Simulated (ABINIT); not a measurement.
Two runs on MgO (Fm-3m).

The structure is cubic, space group Fm-3m (No. 225). The conventional cell has a = 4.194 Å, b = 4.194 Å, c = 4.194 Å, α = 90.00°, β = 90.00°, γ = 90.00°. Nearest to Mg lie 6 O at 2.10 Å. Nearest to O lie 6 Mg at 2.10 Å. Farther neighbours and most contacts between anions are not listed.

```xyz
2
Lattice="0.0000 2.0970 2.0970 2.0970 0.0000 2.0970 2.0970 2.0970 0.0000" Properties=species:S:1:pos:R:3 pbc="T T T"
Mg    0.0000    0.0000    0.0000
O     2.0970    2.0970    2.0970
```

The cell and positions are those that the Materials Project relaxed with its own functionals (PBE, PBE+U or r2SCAN), kept fixed.

The first (ABINIT, G0W0 on LDA, norm-conserving files, 6×6×6 mesh, 96 bands, screening to 244.9 eV, Godby-Needs plasmon pole) moved the gap on the mesh from 4.82 eV to 7.53 eV.

Q: What gap does the second give (ABINIT, evGW0 on LDA, norm-conserving files, 6×6×6 mesh, 96 bands, screening to 244.9 eV, Godby-Needs plasmon pole, carried to self-consistency)?

7.94 eV, that is +0.41 eV from the first. Updating the levels in G widens the gap a little.

Measured cost of this study's runs, whether or not they are used above (ABINIT, LDA, MgO, 2 atoms, cutoff 38 Ha), all on 8 MPI ranks of Arm Neoverse V1, shared host:

| run | k-mesh | bands | screening cutoff | frequencies | runs | wall time |
| --- | --- | --- | --- | --- | --- | --- |
| SCF | 8×8×8 | – | – | – | 1 | 3.4 s |
| states at fixed density | 6×6×6 | 104 | – | – | 1 | 6.7 s |
| screening | 6×6×6 | 96 | 9 Ha | plasmon pole | 1 | 37 s |
| G0W0 self-energy | 6×6×6 | 96 | 9 Ha | plasmon pole | 1 | 8.6 s |
| evGW0 self-energy, one cycle | 6×6×6 | 96 | 9 Ha | plasmon pole | 3 | 6 min each |

Each time is that of one step. Some steps read the files of earlier runs, which need not all be listed here.

[Paths, hosts, dates, memory and timing lines, banners, echoed tables and standing remarks are left out of the program output.]

[Logs are printed without paths, hosts, clocks, repeated set-up lines and the standing remarks that a program may print on its own settings, such as how far it seeks lower states.]

[Runs of the session that timed out or met a known fault of the program may be left out.]

[Hosts, paths, dates, database ids (printed as entryN), source tags and the programs' standing remarks are cut or masked in the printed files.]

[G0W0 gaps are taken among the corrected bands and points alone; a level outside them can change the order at an edge.]

[Where the unnamed code stands beside ABINIT at settings called matched, ABINIT's density can come from a denser mesh and the files from another edition; pairs whose starting gaps differed by over 0.03 eV were left out, so agreement reads better than it is.]
